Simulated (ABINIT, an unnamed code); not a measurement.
# Quasiparticle gap of Sr3SbN (Pm-3m) in ABINIT

Wanted: ground state, empty states, screening and self-energy for Sr3SbN (Pm-3m).

Program: ABINIT 10.8.3. Level of theory: LDA and many-body steps on it, plane waves. Results are calculated unless marked as measured.

### Step 1. Starting point

It takes space group Pm-3m (No. 221, cubic). Conventional cell: a = 5.195 Å, b = 5.195 Å, c = 5.195 Å, α = 90.00°, β = 90.00°, γ = 90.00°. Nearest to Sr lie 2 N at 2.60 Å. Sb has 12 Sr at 3.67 Å nearest. Nearest to N lie 6 Sr at 2.60 Å. Farther neighbours and most contacts between anions are not listed.

Coordinates:

```cif
data_structure
_symmetry_space_group_name_H-M 'Pm-3m'
_symmetry_Int_Tables_number 221
_cell_length_a 5.1950
_cell_length_b 5.1950
_cell_length_c 5.1950
_cell_angle_alpha 90.000
_cell_angle_beta 90.000
_cell_angle_gamma 90.000
_cell_volume 140.20
loop_
_atom_site_label
_atom_site_type_symbol
_atom_site_symmetry_multiplicity
_atom_site_Wyckoff_symbol
_atom_site_fract_x
_atom_site_fract_y
_atom_site_fract_z
_atom_site_occupancy
Sr1 Sr 3 c 0.00000 0.50000 0.50000 1
Sb1 Sb 1 a 0.00000 0.00000 0.00000 1
N1 N 1 b 0.50000 0.50000 0.50000 1
```

The cell and positions are those that the Materials Project relaxed with its own functionals (PBE, PBE+U or r2SCAN), kept fixed. Spin-orbit coupling is left out unless a step names it.

### Step 2. Ground state

This step: ABINIT 10.8.3; DFT, LDA, plane waves, norm-conserving pseudopotentials.

The ground-state density comes first.

File run.abi:

```
acell 3*1.0 Angstrom
rprim 
  5.194965140000 0.000000000000 0.000000000000
  0.000000000000 5.194965140000 0.000000000000
  0.000000000000 0.000000000000 5.194965140000
ntypat 3
znucl 38 51 7
natom 5
typat 1 1 1 2 3
xred 
  0.000000000000 0.500000000000 0.500000000000
  0.500000000000 0.500000000000 0.000000000000
  0.500000000000 0.000000000000 0.500000000000
  0.000000000000 0.000000000000 0.000000000000
  0.500000000000 0.500000000000 0.500000000000
pp_dirpath "pseudos"
pseudos "Sr.upf, Sb.upf, N.upf"
ecut 40
ngkpt 4 4 4
nshiftk 1
shiftk 0 0 0
kptopt 1
chksymbreak 0
nband 35
occopt 1
tolvrs 1e-10
nstep 60
prtwf 0
optforces 0
optstress 0
indata_prefix "in"
outdata_prefix "out"
tmpdata_prefix "tmp"
```

Started as:

```sh
$ OMP_NUM_THREADS=1 mpirun -n 4 abinit run.abi > log
```

Numbers of over 12 decimals in the logs are rounded to 6 here.

Log:

```text
.Version 10.8.3 of ABINIT. v10.8.2 released Aug 2026.

 Symmetries : space group Pm -3 m (#221); Bravais cP (primitive cubic)
================================================================================
 Values of the parameters that define the memory need of the present run
     intxc =       0    ionmov =       0      iscf =       7    lmnmax =       6
     lnmax =       6     mgfft =      60  mpssoang =       3    mqgrid =    3001
     natom =       5  nloc_mem =       1    nspden =       1   nspinor =       1
    nsppol =       1      nsym =      48    n1xccc =    2501    ntypat =       3
    occopt =       1   xclevel =       1
-    mband =          35        mffmem =           1         mkmem =           3
       mpw =       11452          nfft =      216000          nkpt =          10
================================================================================
  Rough estimation (10% accuracy) of disk space for files :
================================================================================

--------------------------------------------------------------------------------
------------- Echo of variables that govern the present computation ------------
--------------------------------------------------------------------------------
 -outvars: echo values of preprocessed input variables --------
            acell      1.8897261259E+00  1.8897261259E+00  1.8897261259E+00 Bohr

      chksymbreak           0
             ecut      4.00000000E+01 Hartree
-          fftalg         312

              ixc       -1012
              kpt      0.00000000E+00  0.00000000E+00  0.00000000E+00
                       2.50000000E-01  0.00000000E+00  0.00000000E+00
                       5.00000000E-01  0.00000000E+00  0.00000000E+00
                       2.50000000E-01  2.50000000E-01  0.00000000E+00
                       5.00000000E-01  2.50000000E-01  0.00000000E+00
                       5.00000000E-01  5.00000000E-01  0.00000000E+00
                       2.50000000E-01  2.50000000E-01  2.50000000E-01
                       5.00000000E-01  2.50000000E-01  2.50000000E-01
                       5.00000000E-01  5.00000000E-01  2.50000000E-01
                       5.00000000E-01  5.00000000E-01  5.00000000E-01
         kptrlatt        4    0    0      0    4    0      0    0    4
          kptrlen      3.92682454E+01
P           mkmem           3
            natom           5
            nband          35
            ngfft          60      60      60
             nkpt          10
            nstep          60
             nsym          48
           ntypat           3
              occ      2.000000  2.000000  2.000000  2.000000  2.000000  2.000000
                       2.000000  2.000000  2.000000  2.000000  2.000000  2.000000
                       2.000000  2.000000  2.000000  2.000000  2.000000  2.000000
                       2.000000  2.000000  2.000000  2.000000  2.000000  2.000000
                       2.000000  2.000000  2.000000  2.000000  2.000000  0.000000
                       0.000000  0.000000  0.000000  0.000000  0.000000
        optforces           0
        optstress           0
            prtwf           0
            rprim      5.1949651400E+00  0.0000000000E+00  0.0000000000E+00
                       0.0000000000E+00  5.1949651400E+00  0.0000000000E+00
[...]
spgroup         221

           tolvrs      1.00000000E-10

             xred      0.0000000000E+00  5.0000000000E-01  5.0000000000E-01
[...]
znucl       38.00000   51.00000    7.00000

================================================================================

 chkinp: Checking input parameters for consistency.

================================================================================
== DATASET  1 ==================================================================
-   mpi_nproc: 4, omp_nthreads: 1 (-1 if OMP is not activated)

--- !DatasetInfo
iteration_state: {dtset: 1, }
dimensions: {natom: 5, nkpt: 10, mband: 35, nsppol: 1, nspinor: 1, nspden: 1, mpw: 11452, }
cutoff_energies: {ecut:  40.0, pawecutdg:  -1.0, }
electrons: {nelect:   5.80000000E+01, charge:   0.00000000E+00, occopt:   1.00000000E+00, tsmear:   1.00000000E-02, }

 Real(R)+Recip(G) space primitive vectors, cartesian coordinates (Bohr,Bohr^-1):
 R(1)=  9.8170613  0.0000000  0.0000000  G(1)=  0.1018635  0.0000000  0.0000000
 R(2)=  0.0000000  9.8170613  0.0000000  G(2)=  0.0000000  0.1018635  0.0000000
 R(3)=  0.0000000  0.0000000  9.8170613  G(3)=  0.0000000  0.0000000  0.1018635
 Unit cell volume ucvol=  9.4611628E+02 bohr^3
 Angles (23,13,12)=  9.00000000E+01  9.00000000E+01  9.00000000E+01 degrees

 getcut: wavevector=  0.0000  0.0000  0.0000  ngfft=  60  60  60
         ecut(hartree)=     40.000   => boxcut(ratio)=   2.14672

--- Pseudopotential description ------------------------------------------------
- Sr Generated using ONCVPSP code by D. R. Hamann
- 38.00000  10.00000  180309                  znucl, zion, pspdat
12 -1012 2 -1 1812                            pspcod,pspxc,lmax,lloc,mmax
     nproj     2     2     2
  pspatm : epsatm=   12.22067766
         --- l  ekb(1:nproj) -->
[...]
pspatm: atomic psp has been read  and splines computed

- Sb Generated using ONCVPSP code by D. R. Hamann
- 51.00000  23.00000  180309                  znucl, zion, pspdat
12 -1012 2 -1 1416                            pspcod,pspxc,lmax,lloc,mmax
     nproj     2     2     2
  pspatm : epsatm=   28.31692806
         --- l  ekb(1:nproj) -->
[...]
pspatm: atomic psp has been read  and splines computed

- N Generated using ONCVPSP code by D. R. Hamann
-  7.00000   5.00000  180309                  znucl, zion, pspdat
12 -1012 1 -1 1058                            pspcod,pspxc,lmax,lloc,mmax
     nproj     2     2     0
  pspatm : epsatm=    5.30777321
         --- l  ekb(1:nproj) -->
[...]
pspatm: atomic psp has been read  and splines computed

   4.07663059E+03                                ecore*ucvol(ha*bohr**3)
--------------------------------------------------------------------------------

_setup2: Arith. and geom. avg. npw (full set) are   11420.609   11420.576

================================================================================

--- !BeginCycle
iteration_state: {dtset: 1, }
solver: {iscf: 7, nstep: 60, nline: 4, wfoptalg: 0, }
tolerances: {tolvrs: 1.00E-10, }

     iter   Etot(hartree)      deltaE(h)  residm     vres2
 ETOT  1  -364.89716494949    -3.649E+02 4.946E-01 4.041E+03
 ETOT  2  -365.24278547405    -3.456E-01 1.690E-02 5.931E+03
 ETOT  3  -366.06860469767    -8.258E-01 8.595E-03 8.360E+02
 ETOT  4  -366.13782235057    -6.922E-02 3.223E-03 3.495E+02
 ETOT  5  -366.15097269960    -1.315E-02 1.164E-03 2.055E+02
 ETOT  6  -366.16908232213    -1.811E-02 3.109E-04 3.266E+00
 ETOT  7  -366.16750863188     1.574E-03 1.822E-04 1.493E+01
 ETOT  8  -366.16948462760    -1.976E-03 4.763E-05 1.033E-01
 ETOT  9  -366.16951026908    -2.564E-05 2.115E-05 3.929E-02
 ETOT 10  -366.16951179024    -1.521E-06 6.781E-06 6.892E-03
 ETOT 11  -366.16951252770    -7.375E-07 5.027E-06 6.707E-05
 ETOT 12  -366.16951253873    -1.104E-08 2.024E-06 2.359E-08
 ETOT 13  -366.16951253876    -2.439E-11 1.568E-06 8.737E-10
 ETOT 14  -366.16951253876    -3.865E-12 5.566E-07 6.092E-11

 At SCF step   14       vres2   =  6.09E-11 < tolvrs=  1.00E-10 =>converged.

--- !ResultsGS
iteration_state: {dtset: 1, }
comment   : Summary of ground state results
lattice_vectors:
- [  9.8170613,   0.0000000,   0.0000000, ]
- [  0.0000000,   9.8170613,   0.0000000, ]
- [  0.0000000,   0.0000000,   9.8170613, ]
lattice_lengths: [   9.81706,    9.81706,    9.81706, ]
lattice_angles: [ 90.000,  90.000,  90.000, ] # degrees, (23, 13, 12)
lattice_volume:   9.4611628E+02
convergence: {deltae: -3.865E-12, res2:  6.092E-11, residm:  5.566E-07, diffor:  0.000E+00, }
etotal    :  -3.66169513E+02
entropy   :   0.00000000E+00
fermie    :   2.45032839E-01
cartesian_stress_tensor: null
pressure_GPa: null
xred      :
- [  0.0000E+00,   5.0000E-01,   5.0000E-01, Sr]
- [  5.0000E-01,   5.0000E-01,   0.0000E+00, Sr]
- [  5.0000E-01,   0.0000E+00,   5.0000E-01, Sr]
- [  0.0000E+00,   0.0000E+00,   0.0000E+00, Sb]
- [  5.0000E-01,   5.0000E-01,   5.0000E-01,  N]
cartesian_forces: null
force_length_stats: {min: null, max: null, mean: null, }

 Integrated electronic density in atomic spheres:
 ------------------------------------------------
 Atom  Sphere_radius  Integrated_density
[...]
================================================================================

 ----iterations are completed or convergence reached----

 Mean square residual over all n,k,spin=   25.972E-10; max=  55.662E-08
 reduced coordinates (array xred) for    5 atoms
[...]
0.500000000000      0.500000000000      0.000000000000
       0.500000000000      0.000000000000      0.500000000000
       0.000000000000      0.000000000000      0.000000000000
       0.500000000000      0.500000000000      0.500000000000
 rms dE/dt=  0.0000E+00; max dE/dt=  0.0000E+00; dE/dt below (all hartree)
    1       0.000000000000      0.000000000000      0.000000000000
    2       0.000000000000      0.000000000000      0.000000000000
    3       0.000000000000      0.000000000000      0.000000000000
    4       0.000000000000      0.000000000000      0.000000000000
    5       0.000000000000      0.000000000000      0.000000000000

 cartesian coordinates (angstrom) at end:
    1      0.000000     2.597483     2.597483
    2      2.597483     2.597483     0.000000
    3      2.597483     0.000000     2.597483
    4      0.000000     0.000000     0.000000
    5      2.597483     2.597483     2.597483
 length scales=  1.889726125908  1.889726125908  1.889726125908 bohr
              =  1.000000000000  1.000000000000  1.000000000000 angstroms
 prteigrs : about to open file out_EIG
 Fermi (or HOMO) energy (hartree) =   0.24503   Average Vxc (hartree)=  -0.35852
 Eigenvalues (hartree) for nkpt=  10  k points:
 kpt#   1, nband= 35, wtk=  0.01563, kpt=  0.0000  0.0000  0.0000 (reduced coord)
  -5.00169   -3.27819   -3.27819   -3.27819   -1.03843   -1.03450   -1.03450   -0.77731
  -0.77731   -0.77731   -0.77716   -0.77716   -0.39031   -0.39031   -0.39031   -0.37953
  -0.37953   -0.37953   -0.36597   -0.36597   -0.36597   -0.18299   -0.07456    0.21121
   0.21121    0.21121    0.24503    0.24503    0.24503    0.25423    0.25423    0.27722
   0.29335    0.29335    0.29335
 prteigrs : prtvol=0 or 1, do not print more k-points.

--- !EnergyTerms
iteration_state     : {dtset: 1, }
comment             : Components of total free energy in Hartree
kinetic             :  1.19919010492054E+02
hartree             :  1.15567080738868E+02
xc                  : -6.25128700445106E+01
Ewald energy        : -1.93014462785388E+02
psp_core            :  4.30880503526998E+00
local_psp           : -3.54939567385645E+02
non_local_psp       :  4.50249141058849E+00
total_energy        : -3.66169512538763E+02
total_energy_eV     : -9.96398003719486E+03
band_energy         : -4.86774754930869E+01

== END DATASET(S) ==============================================================
================================================================================

 -outvars: echo values of variables after computation  --------
           etotal     -3.6616951254E+02
            nband          35
             nkpt          10
          spgroup         221
 [... the other variables as echoed above ...]

 Calculation completed.
```

Wall time 74 s (4 MPI ranks of Arm Neoverse V1, shared host); peak memory 0.49 GiB; 4.9 min of CPU time.

This step gave:

```
total energy               : -9963.9800 eV
gap                        : 0.2503 eV
k of the valence top       : 0, 0, 0
k of the conduction bottom : 0, 0, 0
least direct gap           : 0.2503 eV
```

The gap is direct, at Γ.

[end of part 1 of 3]

[Paths, hosts, dates, memory and timing lines, banners, echoed tables and standing remarks are left out of the program output.]

[Logs are printed without paths, hosts, clocks, repeated set-up lines and the standing remarks that a program may print on its own settings, such as how far it seeks lower states.]

[Runs of the session that timed out or met a known fault of the program may be left out.]

[Hosts, paths, dates, database ids (printed as entryN), source tags and the programs' standing remarks are cut or masked in the printed files.]

[G0W0 gaps are taken among the corrected bands and points alone; a level outside them can change the order at an edge.]

[Where the unnamed code stands beside ABINIT at settings called matched, ABINIT's density can come from a denser mesh and the files from another edition; pairs whose starting gaps differed by over 0.03 eV were left out, so agreement reads better than it is.]
